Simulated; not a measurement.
# Dielectric function and optical constants of Cs2CdCl4

What colour and refractive index does Cs2CdCl4 have at this level of theory?

Method: DFT, PBEsol, plane-wave PAW, default files, scalar-relativistic, independent-particle optical response without local fields.

### Step 1. The structure

It takes space group I4/mmm (No. 139, tetragonal). Conventional cell: a = 5.260 Å, b = 5.260 Å, c = 16.880 Å, α = 90.00°, β = 90.00°, γ = 90.00°. Nearest to Cs lie 9 Cl at 3.51 to 3.72 Å. Nearest to Cd lie 6 Cl at 2.52 to 2.63 Å. Cl has 2 Cd at 2.63 Å and 4 Cs at 3.57 Å nearest. Nearest to Cl lie 1 Cd at 2.52 Å and 5 Cs at 3.51 to 3.72 Å. Farther neighbours and most contacts between anions are not listed.

As a file:

```cif
data_structure
_symmetry_space_group_name_H-M 'I4/mmm'
_symmetry_Int_Tables_number 139
_cell_length_a 5.2600
_cell_length_b 5.2600
_cell_length_c 16.8800
_cell_angle_alpha 90.000
_cell_angle_beta 90.000
_cell_angle_gamma 90.000
_cell_volume 467.03
loop_
_atom_site_label
_atom_site_type_symbol
_atom_site_symmetry_multiplicity
_atom_site_Wyckoff_symbol
_atom_site_fract_x
_atom_site_fract_y
_atom_site_fract_z
_atom_site_occupancy
Cs1 Cs 4 e 0.50000 0.50000 0.14300 1
Cd1 Cd 2 a 0.00000 0.00000 0.00000 1
Cl1 Cl 4 c 0.50000 0.00000 0.00000 1
Cl2 Cl 4 e 0.50000 0.50000 0.35100 1
```

### Step 2. Ground state and bands

First the ground state: is it a metal or has it a gap?

This step: DFT, PBEsol, plane-wave PAW, default files, scalar-relativistic, ground state.

The input, input.yaml:

```yaml
crystal:
  lattice:
    - [-2.63, 2.63, 8.44]
    - [2.63, -2.63, 8.44]
    - [2.63, 2.63, -8.44]
  atoms:
    - { symbol: Cs, position: [0.643, 0.643, 0.0] }
    - { symbol: Cs, position: [0.357, 0.357, 0.0] }
    - { symbol: Cd, position: [0.0, 0.0, 0.0] }
    - { symbol: Cl, position: [0.0, 0.5, 0.5] }
    - { symbol: Cl, position: [0.5, 0.0, 0.5] }
    - { symbol: Cl, position: [0.851, 0.851, 0.0] }
    - { symbol: Cl, position: [0.149, 0.149, 0.0] }
kpoints:
  mp_grid: { grid: [7, 7, 7] }
  band_path:
    path:
      - [[0.0, 0.0, 0.0], [-0.5, 0.5, 0.0], [-0.5, 0.5, -0.04855082], [-0.27427541, 0.27427541, -0.27427541], [0.0, 0.0, 0.0], [0.5, 0.5, -0.5], [0.27427541, 0.72572459, -0.72572459], [0.0, 0.5, -0.5], [-0.25, 0.75, -0.25], [0.04855082, 0.95144918, -0.5], [0.5, 0.5, -0.5]]
      - [[-0.5, 0.5, 0.0], [-0.25, 0.75, -0.25]]
    npoints: 4
scf:
  occupations: { method: fermi_dirac, width: 0.05 }
  n_extra_bands: 11
hamiltonian:
  xc: pbesol
  pseudopotentials: { kind: paw }
output:
  forces: true
  stress: true
  populations: true
  write_bands: true
```

The run is started by

```
$ dft run input.yaml --threads 4 --pin off --max-ram 8192MiB --backend cpu --events-out ev --progress --plain --runs-dir out
```

Numbers of over 12 decimals in the logs are rounded to 6 here.

Log:

```text
basis.fft_grid_basis auto: the FFT boxes are laid along the combinations [[1, 0, 1], [0, 1, 1], [0, 0, 1]] of the cell's own vectors, 5.260, 5.260 and 9.223 Å long. The dense box has 36×36×64 points. Along the cell's own vectors, as sized, it would have 64×64×64, 3.16 times as many. Of the 16 symmetry operations that the crystal satisfies within crystal.symmetry.tolerance (time reversal apart; of a slab, those that k [...]
scf.n_extra_bands = 11 over 33 filled bands (N_el = 66.0): the run solves 44 bands
Engine: dft, x86_64-unknown-linux-gnu
Pseudopotentials: kind: paw
Pseudopotential: Cs, paw, valence charge 9, recommended cutoff 420 eV (normal), Cs.paw
Pseudopotential: Cd, paw, valence charge 20, recommended cutoff 420 eV (normal), Cd.paw
Pseudopotential: Cl, paw, valence charge 7, recommended cutoff 420 eV (normal), Cl.paw
Functional definition: PBEsol
  exchange = pbesol_x
  correlation = pbesol_c
Crystal: 7 atoms, lattice volume = 233.515 Å³
Basis set: ecut = 420 eV, 4589 PW (Γ), FFT grids on a1+a3, a2+a3, a3, exchange–correlation on 72×72×128 points (8 copies of the dense FFT grid, shifted against one another)
Bands: 44, of which v1, the nominal top of the filled ones, is band 33 counted from 1 (32 counted from 0)
Symmetry: 16 space group operations
Space group: I4/mmm (ITA 139), of the structure as read, at distance tolerance 6.2e-5 Å
k-points: 40 of 343
Non-local potential: Cs, projectors of the file, l = 0: 3, l = 1: 2, l = 2: 2, l = 3: 2
Non-local potential: Cd, projectors of the file, l = 0: 3, l = 1: 2, l = 2: 2, l = 3: 1
Non-local potential: Cl, projectors of the file, l = 0: 2, l = 1: 2, l = 2: 2
PAW form: soft (Blöchl's): semilocal exchange-correlation on the pseudo side does not see the compensation charge
PAW frozen core: Cs, regenerated for the run's functional, and the local potential with it (the file was generated under x = pbe(κ = 0.804, μ = 0.219515), c = pbe(β = 0.066725))
PAW frozen core: Cd, regenerated for the run's functional, and the local potential with it (the file was generated under x = pbe(κ = 0.804, μ = 0.219515), c = pbe(β = 0.066725))
PAW frozen core: Cl, regenerated for the run's functional, and the local potential with it (the file was generated under x = pbe(κ = 0.804, μ = 0.219515), c = pbe(β = 0.066725))
PAW one-centre angular grid: Cs, 194 points (default); XC on 64 Gauss nodes
PAW one-centre angular grid: Cd, 590 points (default); XC on 64 Gauss nodes
PAW one-centre angular grid: Cl, 110 points (default); XC on 64 Gauss nodes
Initial density: superposition of atomic densities (neutral atoms: chi_scale 0, normalization atom), corrected by the library's trained network
Initial wavefunctions: pseudopotential atomic-orbital guess
Functional: x = pbesol(κ = 0.804, μ = 0.123457), c = pbesol(β = 0.046)
SCF iter   1: F=—  HF=-23610.426770 eV  |F-HF|=—  |Δ(HF+E_count)|=         —  Δρ=3.64e-3  dr2=4.01e-2  ethr=1.77e-3  ⟨swp⟩=8.7  Hψ=8583  notcnv=0  defer=45
preconditioner: auto → Resta (q_TF=auto, 2.210 Å⁻¹)  ε∞=3.0  [insulator: Δε(μ)=3.286 eV  Ē_g=13.098 eV  σ=0.050 eV  W_gap=1.00  n_scr=32 (ndim 8)  ℏωp=18.5 eV  f_vac=0.125  D(μ)=0.00/eV (n_scr^D=0)  ε∞_Penn≈3.0]
SCF iter   2: F=—  HF=-23610.416406 eV  |F-HF|=—  |Δ(HF+E_count)|=   1.04e-2  Δρ=1.40e-3  dr2=5.82e-3  ethr=6.08e-5  ⟨swp⟩=2.1  Hψ=3116  notcnv=0  defer=94
SCF iter   3: F=—  HF=-23610.415389 eV  |F-HF|=—  |Δ(HF+E_count)|=   1.02e-3  Δρ=3.70e-4  dr2=2.04e-4  ethr=8.82e-6  ⟨swp⟩=2.0  Hψ=2615  notcnv=0  defer=94
SCF iter   4: F=—  HF=-23610.415493 eV  |F-HF|=—  |Δ(HF+E_count)|=   1.04e-4  Δρ=1.28e-4  dr2=4.85e-5  ethr=3.09e-7  ⟨swp⟩=2.0  Hψ=2691  notcnv=0  defer=94
SCF iter   5: F=—  HF=-23610.415623 eV  |F-HF|=—  |Δ(HF+E_count)|=   1.31e-4  Δρ=2.87e-5  dr2=2.42e-6  ethr=7.36e-8  ⟨swp⟩=2.0  Hψ=2847  notcnv=0  defer=94
SCF iter   6: F=—  HF=-23610.415626 eV  |F-HF|=—  |Δ(HF+E_count)|=   2.67e-6  Δρ=1.10e-5  dr2=2.77e-7  ethr=3.66e-9  ⟨swp⟩=2.0  Hψ=2647  notcnv=0  defer=94
SCF iter   7: F=-23610.415626 eV  HF=-23610.415626 eV  |F-HF|=1.38e-9  |Δ(HF+E_count)|=   1.21e-7  Δρ=2.74e-6  dr2=2.60e-8  ethr=1.52e-10  ⟨swp⟩=11.7  Hψ=8625  notcnv=0
SCF 1 converged in 7 iterations: F = -23610.415626 eV  dr2 = 2.60e-8
  greatest PAW one-centre occupation: 1.000 electrons in one spin orbital (limit 2), on the Cd atom at site 2 (counted from 0), in its partial waves of l = 0
NSCF: frozen V_eff on 46 k-points
SCF converged after 7 iterations
Free energy (F): -23610.415626 eV
Harris-Foulkes:  -23610.415626 eV  (|F-HF|=1.38e-9)
Internal energy: -23610.415626 eV  (E = F + TS)
E sigma→0 (E₀):  -23610.415626 eV
Fermi energy:    4.472765 eV
--- Per-component energies (eV) ---
  E_band       = -733.326405
  E_kinetic    = 1434.385707
  E_local      = -7451.504083  (includes V_loc(G=0)·N_el)
  E_nonlocal   = 216.644984
  E_hartree    = 3300.948903
  E_xc         = -945.520880
  E_vxc        = -959.814269  (∫ρ·V_xc dr)
  E_paw        = -16549.791150  (= ΣΔE_a)
  E_vpaw       = -574.940090  (= ΣTr[D̂ρ^β])
  E_aug_tail   = 0.000383  (compensation charges beyond the density's cutoff)
  E_ewald      = -3616.523498
  E_core_change = 0.944008  (= ΣΔE_core)
  E_smearing   = -0.000000  (= −TS)
  E_closure    = -0.000000  (closes the sum)
  Σ components = -23610.415626   (vs F -23610.415626, Δ=0.00e0)
--- Forces (eV/Å), atoms counted from 1 ---
  atom   1  Cs    -0.00000000    -0.00000000    -0.12629410
  atom   2  Cs     0.00000000     0.00000000     0.12629410
  atom   3  Cd     0.00000000     0.00000000     0.00000000
  atom   4  Cl     0.00000000     0.00000000     0.00000000
  atom   5  Cl     0.00000000     0.00000000     0.00000000
  atom   6  Cl     0.00000000     0.00000000    -0.36683681
  atom   7  Cl     0.00000000     0.00000000     0.36683681
  max |Σ_I F_I| component: 1.67e-16 eV/Å
--- Stress (GPa, compression-positive) ---
       -0.138958       0.000000       0.000000
        0.000000      -0.138958       0.000000
        0.000000      -0.000000       0.379478
  P = ⅓ Tr σ = 0.0339 GPa (0.339 kbar)
--- Band table (eV; the first three rows and the last of 40) ---
  k-point 0: bands = [... 29 lower, 2.0052, 2.1025, 2.1952, 2.1952, 6.0480, 7.9430, 8.9078, 9.1322, ... 7 higher]
  k-point 1: bands = [... 29 lower, 2.1053, 2.1078, 2.2299, 2.2639, 6.5104, 8.3215, 8.8695, 9.4968, ... 7 higher]
  k-point 2: bands = [... 29 lower, 2.2292, 2.3296, 2.3791, 2.3867, 7.5868, 8.8160, 8.9693, 9.8915, ... 7 higher]
  k-point 39: bands = [... 29 lower, 1.9823, 2.1775, 2.1789, 2.2515, 6.5323, 8.3168, 8.5215, 9.1687, ... 7 higher]
--- Löwdin populations: 7 sites ---
  site symbol       q [e]
     0     Cs      8.2233
     1     Cs      8.2233
     2     Cd     18.6334
     3     Cl      7.6487
     4     Cl      7.6487
     5     Cl      7.6530
     6     Cl      7.6530
  spilling = 0.004798 (of n_electrons = 66.000000)
```

It took 25 s on 4 threads of Intel Xeon at 2.50GHz (Skylake/Cascade Lake), shared host; peak memory 0.81 GiB.

The column dr2 measures how far the density is from self-consistency, as an energy; F and HF (Harris–Foulkes) agree once it is small.

This step gave:

```
free energy                  : -23610.4156 eV
Fermi energy                 : 4.473 eV
gap by band count            : 3.356 eV
electrons                    : 66
symmetry operations          : 16
pressure                     : 0.03385 GPa
gap on the k-mesh            : 3.356 eV
volume                       : 233.5 Å³
gap on the path              : 3.257 eV
least direct gap on the path : 3.853 eV
```

There is a gap, 3.26 eV on the path, so no carriers' term is needed. The cell is left with a pressure of 0.0 GPa and forces up to 0.37 eV/Å, as it stands unrelaxed at this level.

The electronic bands at the labelled points (eV, zero at the Fermi level; v1 is the highest filled band, c1 the lowest empty one):

| point | v4 | v3 | v2 | v1 | c1 | c2 | c3 | c4 |
| --- | --- | --- | --- | --- | --- | --- | --- | --- |
| Γ | -2.47 | -2.37 | -2.28 | -2.28 | 1.57 | 3.47 | 4.43 | 4.66 |
| halfway | -2.27 | -2.18 | -2.15 | -2.14 | 2.81 | 4.28 | 4.46 | 5.49 |
| X | -2.08 | -2.07 | -1.80 | -1.68 | 3.81 | 4.63 | 4.65 | 4.74 |
| halfway | -2.09 | -2.07 | -1.81 | -1.70 | 3.82 | 4.56 | 4.68 | 4.74 |
| Y | -2.10 | -2.08 | -1.81 | -1.73 | 3.87 | 4.48 | 4.54 | 4.84 |
| halfway | -2.30 | -2.28 | -2.10 | -1.79 | 3.75 | 4.41 | 4.41 | 5.31 |
| S | -2.48 | -2.46 | -2.08 | -1.79 | 3.42 | 4.61 | 4.68 | 5.58 |
| halfway | -2.52 | -2.39 | -2.17 | -2.12 | 2.44 | 4.15 | 4.53 | 5.30 |
| Γ | -2.47 | -2.37 | -2.28 | -2.28 | 1.57 | 3.47 | 4.43 | 4.66 |
| halfway | -2.46 | -2.46 | -2.27 | -2.27 | 1.74 | 3.54 | 4.05 | 4.63 |
| Z | -2.46 | -2.46 | -2.26 | -2.26 | 1.88 | 3.72 | 3.87 | 4.47 |
| halfway | -2.53 | -2.34 | -2.20 | -2.11 | 2.33 | 4.01 | 4.27 | 4.94 |
| S1 | -2.48 | -2.46 | -2.08 | -1.79 | 3.42 | 4.61 | 4.68 | 5.58 |
| halfway | -2.47 | -2.47 | -2.07 | -1.79 | 3.50 | 4.55 | 4.76 | 5.59 |
| N | -2.47 | -2.46 | -2.07 | -1.80 | 3.54 | 4.50 | 4.80 | 5.56 |
| halfway | -2.26 | -2.26 | -2.10 | -1.79 | 3.92 | 4.38 | 4.42 | 5.05 |
| P | -2.12 | -2.08 | -1.82 | -1.68 | 4.05 | 4.05 | 4.67 | 5.02 |
| halfway | -2.09 | -2.08 | -1.81 | -1.70 | 3.88 | 4.32 | 4.66 | 4.92 |
| Y1 | -2.10 | -2.08 | -1.81 | -1.73 | 3.87 | 4.48 | 4.54 | 4.84 |
| halfway | -2.25 | -2.23 | -2.16 | -2.11 | 2.71 | 4.05 | 4.56 | 5.08 |
| Z | -2.46 | -2.46 | -2.26 | -2.26 | 1.88 | 3.72 | 3.87 | 4.47 |
| jump to X | -2.08 | -2.07 | -1.80 | -1.68 | 3.81 | 4.63 | 4.65 | 4.74 |
| halfway | -2.08 | -2.08 | -1.81 | -1.68 | 3.87 | 4.33 | 4.66 | 5.03 |
| P | -2.12 | -2.08 | -1.82 | -1.68 | 4.05 | 4.05 | 4.67 | 5.02 |

### Step 3. Spectrum

With the density converged, the vertical transitions are summed over the zone.

This step: DFT, PBEsol, plane-wave PAW, default files, scalar-relativistic, independent-particle optical response without local fields.

input.yaml, the sections that differ from step 2:

```yaml
kpoints:
  mp_grid: { grid: [7, 7, 7] }
scf:
  occupations: { method: fixed }
output:
  optics:
    e_range: [0, 14]
    de: 0.05
    sigma: 0.1
    nscf_kmesh: { grid: [6, 6, 6] }
    bands: { spectra_wanted_up_to: 14 }
# crystal, hamiltonian: as in step 2
```

Log:

```text
[...]
Crystal: 7 atoms, lattice volume = 233.515 Å³
Basis set: ecut = 420 eV, 4589 PW (Γ), FFT grids on a1+a3, a2+a3, a3
Bands: 40, of which v1, the nominal top of the filled ones, is band 33 counted from 1 (32 counted from 0)
Symmetry: 16 space group operations
[...]
k-points: 40 of 343
[...]
SCF iter   1: F=—  HF=-23610.427228 eV  |F-HF|=—  |Δ(HF+E_count)|=         —  Δρ=3.70e-3  dr2=4.17e-2  ethr=1.77e-3  ⟨swp⟩=5.5  Hψ=5580  notcnv=0  defer=165
[...]
SCF iter  10: F=-23610.415664 eV  HF=-23610.415664 eV  |F-HF|=3.64e-12  |Δ(HF+E_count)|=  5.09e-11  Δρ=3.99e-8  dr2=5.23e-12  ethr=1.00e-12  ⟨swp⟩=14.4  Hψ=7939  notcnv=0
SCF 1 converged in 10 iterations: F = -23610.415664 eV  dr2 = 5.23e-12
[...]
NSCF: frozen V_eff on 30 k-points
[...]
output.optics: what the bands over the 96 summed would add to eps1, eps2 and the energy-loss function is held between a lower and an upper bound (7 Lanczos steps). eps1, eps2 and their loss function (loss_summed_bands) are given on every row as the summed bands alone make them. Along an axis, on a row where the two bounds hold the loss function to about 1 % of the greater of itself and 0.5 % of |1/eps|, its cell (loss_completed) is given, with the completed eps1 and eps2 that it is formed of (a cell that is left empty reads nan in the table and null in the record). The two bounds hold it so along every axis on all 281 rows up to 14.000 eV. [rest of the remark cut]
SCF converged after 10 iterations
Free energy (F): -23610.415664 eV
[...]
Internal energy: -23610.415664 eV  (E = F + TS)
E sigma→0 (E₀):  -23610.415664 eV
Fermi energy:    2.692251 eV
[...]
--- Band table (eV; the first three rows and the last of 40) ---
  k-point 0: bands = [... 29 lower, 2.0053, 2.1025, 2.1952, 2.1952, 6.0480, 7.9430, 8.9078, 9.1322, ... 3 higher]
  k-point 1: bands = [... 29 lower, 2.1053, 2.1078, 2.2299, 2.2639, 6.5104, 8.3214, 8.8695, 9.4968, ... 3 higher]
  k-point 2: bands = [... 29 lower, 2.2293, 2.3296, 2.3792, 2.3867, 7.5867, 8.8160, 8.9692, 9.8915, ... 3 higher]
  k-point 39: bands = [... 29 lower, 1.9824, 2.1775, 2.1789, 2.2515, 6.5322, 8.3168, 8.5215, 9.1687, ... 3 higher]
```

It took 2.7 min on 4 threads; peak memory 2.4 GiB; 9.4 min of CPU time.

Read-outs, printed or worked out from the files:

| Property | Result |
| --- | --- |
| electronic dielectric constant ε∞, mean over x, y and z (by symmetry where fewer were run) | 3.273 |
| absorption onset, first axis (α over 10⁴ cm⁻¹, or the direct gap if that lies higher) | 3.853 eV |
| main peak of Im epsilon, first axis | 8.266 eV |
| least direct gap on the mesh | 3.853 eV |
| bands summed | 96 |
| spectra valid up to | 19.75 eV |
| program's estimate of the k-sum error in Im epsilon | 0.47 % |
| electrons in the f-sum | 43.33 |

The Im ε has structure finer than the step of the table below, so its rows give means over 0.25 eV, whole bins alone (the curve runs from 0 to 14 eV). Peaks (eV: height): E ∥ x or y 6.200: 3.13, 8.250: 4.70, 12.200: 3.58; E ∥ z 6.200: 4.16, 7.650: 4.34, 12.250: 3.74, 13.050: 3.22.

Table of Im ε by photon energy; means over each step:

| photon energy (eV) | E ∥ x or y | E ∥ z |
| --- | --- | --- |
| 3.50 | 2.4e-5 | 0 |
| 3.75 | 0.0474 | 0.0225 |
| 4.00 | 0.504 | 0.438 |
| 4.25 | 1.07 | 0.791 |
| 4.50 | 1.35 | 0.875 |
| 4.75 | 1.36 | 0.791 |
| 5.00 | 1.24 | 0.696 |
| 5.25 | 1.14 | 0.653 |
| 5.50 | 1.14 | 0.873 |
| 5.75 | 1.61 | 1.80 |
| 6.00 | 2.30 | 2.90 |
| 6.25 | 3.00 | 3.71 |
| 6.50 | 2.36 | 2.72 |
| 6.75 | 2.21 | 2.69 |
| 7.00 | 2.25 | 3.17 |
| 7.25 | 2.69 | 3.63 |
| 7.50 | 3.26 | 3.87 |
| 7.75 | 3.31 | 3.92 |
| 8.00 | 3.38 | 3.20 |
| 8.25 | 4.46 | 3.00 |
| 8.50 | 3.60 | 3.13 |
| 8.75 | 2.99 | 3.31 |
| 9.00 | 3.00 | 2.94 |
| 9.25 | 3.07 | 2.93 |
| 9.50 | 2.63 | 2.81 |
| 9.75 | 2.03 | 2.52 |
| 10.00 | 1.90 | 2.43 |
| 10.25 | 1.84 | 2.20 |
| 10.50 | 1.90 | 2.21 |
| 10.75 | 1.98 | 2.60 |
| 11.00 | 2.33 | 2.61 |
| 11.25 | 2.31 | 2.76 |
| 11.50 | 2.50 | 2.51 |
| 11.75 | 3.03 | 2.47 |
| 12.00 | 3.44 | 2.93 |
| 12.25 | 3.46 | 3.62 |
| 12.50 | 2.65 | 2.82 |
| 12.75 | 2.23 | 2.66 |
| 13.00 | 2.44 | 3.14 |
| 13.25 | 3.07 | 3.13 |
| 13.50 | 3.69 | 3.03 |
| 13.75 | 3.81 | 2.89 |

(Continued in part 2 of 2.)

[Logs are printed without paths, hosts, clocks, repeated set-up lines and the standing remarks that a program may print on its own settings, such as how far it seeks lower states.]

[Hosts, paths, dates, database ids (printed as entryN), source tags and the programs' standing remarks are cut or masked in the printed files.]
